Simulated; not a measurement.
# LiF (Fm-3m): V_Li-H, q = +1, part 2 of 2

How does the lattice of LiF (Fm-3m) respond to V_Li-H at charge +1, and which states lie at the filling edge? The model is a cell of 54 host atoms with 1 Li taken out and 1 H put in.

Plane-wave PAW DFT, PBEsol; relaxation and single points of a defect supercell at fixed charge in a uniform background.

So far: The starting structure; Relaxation, PBEsol.

### Step 2. Relaxation, PBEsol (continued)

Level of this step: plane-wave PAW DFT, PBEsol; relaxation of all atoms of a defect supercell at fixed charge in a uniform background; PAW set soft_1.

Relaxation path:

```tsv
step	energy less that of the first step (eV)	largest force component (eV/Å)
1	0.0000	2.8325
2	-0.4763	1.8592
3	-0.6035	4.7342
4	-0.8484	0.1300
5	-0.8586	0.1866
6	-0.8754	0.0821
7	-0.8828	0.1180
8	-0.8931	0.1379
9	-0.9061	0.1745
10	-0.9207	0.2214
11	-0.9355	0.2648
12	-0.9492	0.2941
13	-0.9614	0.3103
14	-0.9719	0.3147
15	-1.0157	0.5446
16	-1.0285	0.3414
17	-1.0405	0.0561
18	-1.0416	0.0140
```

The atoms that moved most (Å, from the sites as typed, ahead of the random displacement, the mean shift of all atoms taken out):

```tsv
atom	dx	dy	dz	length
H54	-0.759	0.003	0.247	0.798
F44	0.278	0.002	-0.121	0.303
F28	-0.103	0.003	0.265	0.284
Li45	-0.146	-0.002	-0.167	0.221
F46	0.013	0.159	-0.001	0.160
F32	0.012	-0.157	-0.006	0.158
F34	0.098	0.000	-0.003	0.098
Li49	0.047	-0.073	-0.015	0.088
```

The largest force component ends at 0.0140 eV/Å, within the tolerance of 0.02 eV/Å. The energy fell by 1.04 eV, counted from the randomly displaced start.

The atoms nearest to the centre after the run:

```tsv
atom	distance (Å)
H54	1.082
F44	1.724
F28	1.743
F50	2.081
F34	2.107
F32	2.157
F46	2.166
Li39	2.762
Li37	2.764
Li15	2.773
Li21	2.779
Li13	2.784
Li52	2.799
Li35	2.822
```

Neighbours of the added atoms: H54: F28 1.17, F44 1.17, Li45 1.97 Å.

Among the atoms that came to bonding distance: F44–H54 1.17 Å (from 2.25).

### Step 3. Single point on the relaxed structure

The relaxed structure is kept and the sampling changed to a 2×2×2 shifted mesh. This run also reports how far each state near the gap is spread, and the spin density at the nuclei.

The sampling is now a 2×2×2 shifted mesh.

qp1_M1.point/input.yaml reads:

```yaml
crystal:
  checkpoint: "../qp1_M1.relax.run"
  host: checkpoint
total_charge: 1
basis:
  ecutwfc: 420
  xc_grid: 2
hamiltonian:
  xc: pbesol
  pseudopotentials: { kind: paw, paw: { folder: soft_1 }, xc_functional: pbe }
kpoints:
  mp_grid: { grid: [2, 2, 2], shift: [0.5, 0.5, 0.5] }
magnetization:
  spin_polarized: true
  initial_magnetization: 1
  spin_locking: { lock_magnetization: hard }
scf:
  occupations: { method: fermi_dirac, width: 0.01 }
  max_iter: 100
output:
  forces: true
  eigenvalues: true
  charged_corrections:
    epsilon: 2.09
    static_epsilon: 9.46
    defect_position: [0.666667, 0.666667, 0.333333]
  eigenstates: { localisation: true }
  populations: true
  efg: {}
  band_densities: [{ bands: [v1, v1] }, { bands: [c1, c1] }]
  write_density: true
  write_potential: true
  volumetric_format: npy
checkpoint:
  read: "../qp1_M1.relax.run"
  write: "../qp1_M1.point.run"
  compress: false
  write_wavefunctions: false
  write_every: 100000
```

Started as:

```sh
$ dft run input.yaml --threads 4 --pin off --max-ram 7536MiB --backend cpu --events-out ev --progress --plain --runs-dir out
```

Numbers of over 12 decimals in the logs are rounded to 6 here.

The log of the run:

```text
[...]
crystal.checkpoint: the structure is that of <dir>, a `relax` run, at its step 18: its result, under pbesol at a charge of 1 e; 54 atoms read, 0 with a starting moment; crystal.structure_sha256 for this input is
[...]
Crystal: 54 atoms, lattice volume = 434.138 Å³
Basis set: ecut = 420 eV, 8441 PW (Γ), exchange–correlation on 120×120×120 points (8 copies of the dense FFT grid, shifted against one another)
Bands: 188, of which v1, the nominal top of the filled ones, is band 134 counted from 1 (133 counted from 0)
Symmetry: 1 space group operations
[...]
k-points: 4 of 8 (time reversal used)
[...]
Stability of the state it starts from, as read at its close in the collinear treatment: not read negative (Ritz values of 1 − χ₀K, real part plus size of imaginary part, from 0.96 to 0.99, by its mixing steps under no symmetry); [...]
Starting moments: Σ|m| = 1 μB on 54 of 54 sites; this step starts from the density that it was given
[...]
iter 1 solved again at ethr=4.73e-5 eV; its pass at ethr=3.10e-3 eV (dr2=1.26e-1 eV) is discarded
[...]
SCF iter  17: F=-26987.358064 eV  HF=-26987.358064 eV  |F-HF|=5.20e-10  |Δ(HF+E_count)|=  6.69e-10  Δρ=6.20e-7 (↑2.14e-7 ↓6.20e-7)  dr2=1.27e-9  dr2_m=4.03e-10  M=1.000 μB ∫|m|=1.065 μB  ethr=1.14e-12  ⟨swp⟩=5.0  Hψ=5266  notcnv=0
SCF 1 converged in 17 iterations: F = -26987.358064 eV  dr2 = 1.27e-9
[...]
SCF converged after 17 iterations
[...]
Magnetization: 1.0000 μB (134.0000 up, 133.0000 down)
Absolute magnetization: 1.0645 μB (∫|ρ↑−ρ↓|, with the PAW one-centre terms)
[...]
Per-site moments (μB) at R_I (Å): [(1.6373894194350496e-5, 0.803164), (0.017816, 0.808359), (-0.000168687, 0.822649), [... 51 left out ...]
Free energy (F): -26987.358064 eV
[...]
Internal energy: -26987.352032 eV  (E = F + TS)
E sigma→0 (E₀):  -26987.355048 eV
Entropy (-TS):   -0.006032 eV (-0.112 meV/atom)
Fermi energy:    0.855689 (↑ 5.316331, ↓ 0.855685) eV
[...]
--- Forces (eV/Å), atoms counted from 1 ---
  atom   1  Li    -0.02879278     0.01785219    -0.01548811
  atom   2  F     -0.01011039    -0.00697612     0.01547029
  [... 12 atoms left out ...]
  atom  15  Li    -0.00124798     0.00655741     0.02964150
  [... 12 atoms left out ...]
  atom  28  F      0.01242136    -0.00702276    -0.01034570
  [... 3 atoms left out ...]
  atom  32  F     -0.00788505     0.03868386    -0.00682770
  [... 1 atom left out ...]
  atom  34  F      0.00607398    -0.00580546     0.00818771
  [... 2 atoms left out ...]
  atom  37  Li     0.02286750     0.01590025     0.01469369
  [... 1 atom left out ...]
  atom  39  Li    -0.02197868    -0.00642967    -0.02868073
  [... 4 atoms left out ...]
  atom  44  F     -0.00786354    -0.00360972     0.01842960
  [... 1 atom left out ...]
  atom  46  F     -0.01849319    -0.05686584    -0.03545888
  [... 3 atoms left out ...]
  atom  50  F      0.01207789    -0.01709441     0.00127005
  [... 3 atoms left out ...]
  atom  54  H     -0.00193002    -0.00339866    -0.00575174
  max |Σ_I F_I| component: 6.55e-6 eV/Å
--- PAW observables at the nuclei: V_zz in 10²¹ V/m², potentials from the cell's mean, atoms counted from 1 ---
  [... 28 lines on atoms farther from the defect left out ...]
  atom  15  Li V_zz =    -0.016506   η = 0.7517   by run symmetry: allowed
            electrostatic potential = -166.626348 V   contact ρ = 92.982949 e/Å³   contact ρ_s (e/Å³): all electrons -0.005508, valence -0.005434
  [... 24 lines on atoms farther from the defect left out ...]
  atom  28  F  V_zz =   +10.811485   η = 0.0738   by run symmetry: allowed
[...]
atom  32  F  V_zz =    +0.864916   η = 0.5182   by run symmetry: allowed
[...]
atom  34  F  V_zz =    +3.819067   η = 0.4200   by run symmetry: allowed
[...]
atom  37  Li V_zz =    +0.016933   η = 0.8685   by run symmetry: allowed
[...]
atom  39  Li V_zz =    +0.020130   η = 0.7390   by run symmetry: allowed
[...]
atom  44  F  V_zz =   +10.733150   η = 0.0736   by run symmetry: allowed
[...]
atom  46  F  V_zz =    +2.013152   η = 0.9617   by run symmetry: allowed
[...]
atom  50  F  V_zz =    +3.636704   η = 0.4251   by run symmetry: allowed
[...]
atom  54  H  V_zz =    +0.568408   η = 0.3627   by run symmetry: allowed
[...]
--- Charged-cell corrections in eV (Makov–Payne, q = +1.000 e, ε = 2.090 of the electrons, 9.460 with the ions) ---
[...]
E_corr1          = +1.314032  (monopole, q²α_M/2εL)
  F Makov-Payne    = n/a  (the rows are of the electrons' constant alone; dft place-levels tells what screens the charge)
[...]
--- Band table (eV; the first three rows and the last of 8) ---
[...]
[... further k-points left out ...]
--- Löwdin populations: 54 sites ---
  site symbol       q [e]    m [muB]
     0     Li      2.2179    -0.0014
     1      F      7.7028     0.0192
  [... 12 atoms left out ...]
    14     Li      2.2159    -0.0013
  [... 12 atoms left out ...]
    27      F      7.5401     0.0044
  [... 3 atoms left out ...]
    31      F      7.6805     0.0626
  [... 1 atom left out ...]
    33      F      7.6276     0.1355
  [... 2 atoms left out ...]
    36     Li      2.2158    -0.0012
  [... 1 atom left out ...]
    38     Li      2.2150    -0.0014
  [... 4 atoms left out ...]
    43      F      7.5413     0.0043
  [... 1 atom left out ...]
    45      F      7.6621     0.0873
  [... 3 atoms left out ...]
    49      F      7.6308     0.1312
  [... 3 atoms left out ...]
    53      H      0.5643    -0.0003
  spilling = 0.005580 (of n_electrons = 267.000000)
--- Band densities, each state counted as filled ---
  window                                       electrons  max residual (eV)  cut levels
  bands: [v1, v1]                    1.000000 + 1.000000             1.1e-7           0
  bands: [c1, c1]                    1.000000 + 1.000000             5.9e-5           0
```

Run time: 90 s. Hardware: 4 threads of Arm Neoverse V1, shared host; peak memory 1.9 GiB.

Under PBEsol at a 2×2×2 shifted mesh the largest force component on this structure is 0.06 eV/Å.

States next to the filling edge at the first k-point, on the run's own zero (eigenstates.tsv). The participation number counts the atoms that a state is spread over, of 54; bands count from 0.

```tsv
spin	band	energy (eV)	occupation	participation	largest share on	share
down	126	0.682	1.00	20.2	F20	0.10
down	127	0.693	1.00	19.2	F32	0.12
down	128	0.714	1.00	19.1	F10	0.09
down	129	0.724	1.00	18.0	F10	0.12
down	130	0.755	1.00	17.5	F32	0.13
down	131	0.787	1.00	10.6	F32	0.25
down	132	0.864	0.29	13.3	F46	0.17
down	133	0.890	0.03	12.5	F34	0.17
down	134	9.868	0.00	36.2	H54	0.07
down	135	11.000	0.00	45.6	H54	0.04
down	136	11.499	0.00	50.0	F20	0.03
up	128	0.643	1.00	21.3	F42	0.07
up	129	0.648	1.00	18.9	F32	0.12
up	130	0.684	1.00	22.8	F32	0.09
up	131	0.686	1.00	15.6	F32	0.10
up	132	0.751	1.00	25.7	F26	0.05
up	133	0.762	1.00	27.3	F32	0.05
up	134	9.860	0.00	36.2	H54	0.07
up	135	10.990	0.00	45.6	H54	0.04
up	136	11.490	0.00	50.1	F20	0.03
up	137	11.659	0.00	44.2	Li29	0.04
up	138	11.675	0.00	46.2	F12	0.05
```

Löwdin populations of the atoms near the centre, and their excess over far atoms of the same element, which can also hold differences between inequivalent host sites (the log counts sites from 0):

```tsv
atom	distance from the centre (Å)	electrons	excess
H54	1.08	0.564	-
F44	1.72	7.541	-0.153
F28	1.74	7.540	-0.155
F50	2.08	7.631	-0.064
F34	2.11	7.628	-0.067
F32	2.16	7.681	-0.014
F46	2.17	7.662	-0.032
Li39	2.76	2.215	-0.002
```

The largest moments in the atoms' spheres: F34 0.12, F50 0.12, F46 0.08, F4 0.06, F18 0.06, F32 0.06 μB.

Isotropic hyperfine couplings from the contact spin densities (Fermi contact term with core polarisation, no dipolar part), the largest:

```tsv
atom	isotope	distance from the centre (Å)	contact spin density (e/Å³)	A (MHz)
F34	19F	2.11	0.0261	16.3
F50	19F	2.08	0.0251	15.7
F46	19F	2.17	0.0155	9.7
F4	19F	4.48	0.0122	7.6
F18	19F	4.46	0.0108	6.7
F42	19F	4.46	0.0108	6.7
F32	19F	2.16	0.00943	5.9
F14	19F	4.46	0.00778	4.8
F36	19F	4.48	0.00720	4.5
F51	19F	3.47	0.00628	3.9
```

Spin density in the bc plane at fractional x = 0.667, through the centre, with atoms of Li and H within 0.45 Å of it.

Values in units of 1e-4 e/Å³, 13 rows by 16 columns, each cell a mean:
```
-1.2 -0.9 -1.1 -1.4 -1.7 -1.4 -0.4 -0.5 -0.6 -0.6 -1.0 -0.6 -1.0 -1.1 -0.9 -1.2
-0.9 -0.7 -0.9 -0.5 -1.1 -2.3 -0.9 -0.6 -0.6 -0.4 -1.2 -1.3 -1.2 -0.6  0.9 -0.4
-1.0 -0.2 -0.8 -1.2 -1.1 -2.1 -0.5  0.2 -0.8 -0.4 -0.8 -0.9 -0.1 -1.2 -1.1 -0.8
-1.0 -0.6 -0.6 -0.7 -0.6 -1.1 -1.3 -1.6 -1.8 -0.8 -1.6 -1.3 -1.1 -1.6 -1.5 -0.8
-1.2 -0.6 -0.8 -0.6 -0.7 -1.6 -0.9 -2.1 -1.7 -1.2 -2.9 -1.8 -2.2 -2.3 -1.7 -1.2
-1.3 -0.5 -0.1  1.0  0.5 -0.3 -0.5 -1.1  1.3  1.4 -3.7 -3.1 -2.6 -0.4  2.5 -0.3
-2.0 -0.3 -0.6 -0.1  0.2 -0.3  0.1 -0.1  0.2  0.7 -2.7 -0.2  3.1 -3.2 -1.5 -1.1
-1.6 -0.3 -0.3 -0.7 -0.3 -0.4  0.1  0.4 -0.6 -0.7 -1.9 -0.9  4.6  0.5 -2.8 -1.3
-3.2 -1.0 -1.2 -1.1 -0.7 -0.6 -0.2 -0.3 -1.3 -1.1 -1.3 -2.5 -3.6 -5.1 -5.3 -3.3
-1.7 -0.8 -0.3 -0.1 -0.7 -0.7 -0.2 -0.2  0.1  0.0 -0.8 -1.2 -0.7  4.4  3.3 -2.4
-3.8 -0.9 -0.8 -0.4 -0.5 -1.2 -0.1  0.1 -0.1  0.1 -0.5  0.1  0.4  0.7  3.4 -2.1
-3.2  0.2  1.2 -0.8 -0.6 -0.9 -0.1  0.8 -0.1 -0.3 -0.5 -0.1  1.7  0.1 -2.4 -2.8
-2.3 -2.0 -2.1 -2.1 -1.0 -1.4 -0.8 -0.7 -1.0 -0.6 -1.3 -1.1 -1.5 -1.9 -1.7 -2.3
```
Columns run along b (8.5 Å), rows up along c (8.5 Å). Atoms in or near the plane, at fractional coordinates: Li at (0.99, 0.01), Li at (0.99, 0.34), Li at (0.00, 0.67), Li at (0.34, 0.00), Li at (0.31, 0.34), Li at (0.33, 0.67), Li at (0.68, 0.00), Li at (0.67, 0.66), H at (0.54, 0.34).

Valence density in the bc plane at fractional x = 0.667, through the centre, with atoms of Li and H within 0.45 Å of it. It is the smooth field of the valence electrons, not physical close to the nuclei.

Ten steps, logarithmic in the rise over the least value, from '0' (0.0 e/Å³) to '9' (7.2 e/Å³), each cell a mean:
```
862111269721111698311126
431111124421121255211112
111112111111121111111211
111111111111111111111111
111111111111111111111111
111111232111111211111123
731111587311114762111158
972111499611114996111149
973111268721112797211126
441111113311111255211111
111112111111111011111211
111111111122111001111111
111111111233210001111111
111111221234320000111122
621113774124431000011158
951112898323553100000169
962111588412454100001137
541111145212343200001112
111112111111233210001111
111111111111122210000111
111111111111111111110111
211111232111111211111134
721111477211113763111158
961111499611113897111159
```
Columns run along b (8.5 Å), rows up along c (8.5 Å). Atoms in or near the plane, at fractional coordinates: Li at (0.99, 0.01), Li at (0.99, 0.34), Li at (0.00, 0.67), Li at (0.34, 0.00), Li at (0.31, 0.34), Li at (0.33, 0.67), Li at (0.68, 0.00), Li at (0.67, 0.66), H at (0.54, 0.34).

Electrostatic potential energy in the bc plane at fractional x = 0.667, through the centre, with atoms of Li and H within 0.45 Å of it. With pseudopotentials it is smooth inside the atoms' cores, unlike the true potential.

Ten even steps from '0' (-29 eV) to '9' (9 eV), each cell a mean:
```
037999730168997301689973
557999975478999754689997
888999998889999988899999
999999999999999999999999
999999889999998999999988
789998657899987689999866
268998412689984237999841
037998500379984003899850
026899731268997202699973
557899986578999744789998
888999998889999988899999
999999999999999999999999
999998899999999999999988
899987678988899999999866
379986225887468999999731
048996101687106999999840
037998511488525899999972
457999864688877899999987
888999988889998999999999
999999999999999999999999
999999889999998899999988
799998767899987679999865
379998423799985237999731
048998500379985003799840
```
Columns run along b (8.5 Å; values clipped at the 3rd and 97th percentile), rows up along c (8.5 Å). Atoms in or near the plane, at fractional coordinates: Li at (0.99, 0.01), Li at (0.99, 0.34), Li at (0.00, 0.67), Li at (0.34, 0.00), Li at (0.31, 0.34), Li at (0.33, 0.67), Li at (0.68, 0.00), Li at (0.67, 0.66), H at (0.54, 0.34).

From the caveats of place-levels on the PBEsol run of this state at a 2×2×2 shifted mesh, each cut to its opening words:

- charge +1 (1 μB): it parts from the run at its places by a charge that spreads by about 2.4 Å along one vector (1.2 Å or more is wide), by its potential at epsilon 2.09, taken [...]
- charge +1 (1 μB): a band-filling correction moves a carrier to the host's band edge, which changes its energy by -0.111 eV
- charge +1 (1 μB): its alignment with the host at atomic sites is doubtful: the cell is too small to show whether the defect's potential has decayed: take a larger one
- charge +1 (1 μB): the far atoms show a dipole or second moment of the defect's charge, for which the correction takes or leaves out 0.168 eV: further moments aren't read, and [...]

### Step 4. Summary of results

* charge: +1
* total moment: 1.00 μB, locked in the input
* energy gained in the first finished relaxation of this state as set up: 1.04 eV, from the start as set up
* largest displacement from the places given at the start: 0.80 Å
* atoms nearest to the centre: H 1.08, F 1.72, F 1.74, F 2.08, F 2.11, F 2.16, F 2.17 Å
* states at the filling edge: filled in part
* largest moment in an atom's sphere: 0.12 μB on F34; 1 other comes within a tenth of that

In words: At charge +1 the cell relaxes by 1.04 eV from its start (a figure that depends in part on that start) in its first finished relaxation; after the last one (PBEsol) atoms stand up to 0.80 Å from the places given at the start. place-levels (PBEsol) holds charge +1 at 1 μB, and puts (+1/0) at 0.00 eV (with band filling) above the valence top, with a gap of 9.06 eV. The energy fell by 1.042 eV from the randomly displaced start; against the sites as typed, H54 ends farthest off, by 0.80 Å, once the mean shift is taken out. Against a neutral run at the same places, place-levels reads the difference in charge as wide (2.41 Å where it is widest against the cell, wide from 1.20 Å); the carrier so read can be that of either run. Under PBEsol at a 2×2×2 shifted mesh, some levels at the filling edge are filled in part, under a smearing of 0.01 eV. Under PBEsol at a 2×2×2 shifted mesh, the place-levels run that reads this state adds a band-filling term of -0.11 eV, which it does where it finds carriers beyond a band edge of the host. Under PBEsol the spin or a carrier reads as spread out; as far as it is, those hyperfine couplings shrink as the cell grows and aren't those of a centre alone. Keep in mind: the images are only 8.5 Å apart; PBEsol makes the gap too small and tends to spread out bound carriers.

[Logs are printed without paths, hosts, clocks, repeated set-up lines and the standing remarks that a program may print on its own settings, such as how far it seeks lower states.]

[Hosts, paths, dates, database ids (printed as entryN), source tags and the programs' standing remarks are cut or masked in the printed files.]

[A defect's name tells the site on which it was built; relaxed atoms can leave that site.]

[For some hosts the program warned that the k-mesh of the response run may be too coarse for force constants and the static dielectric constant; such warnings are not shown here.]
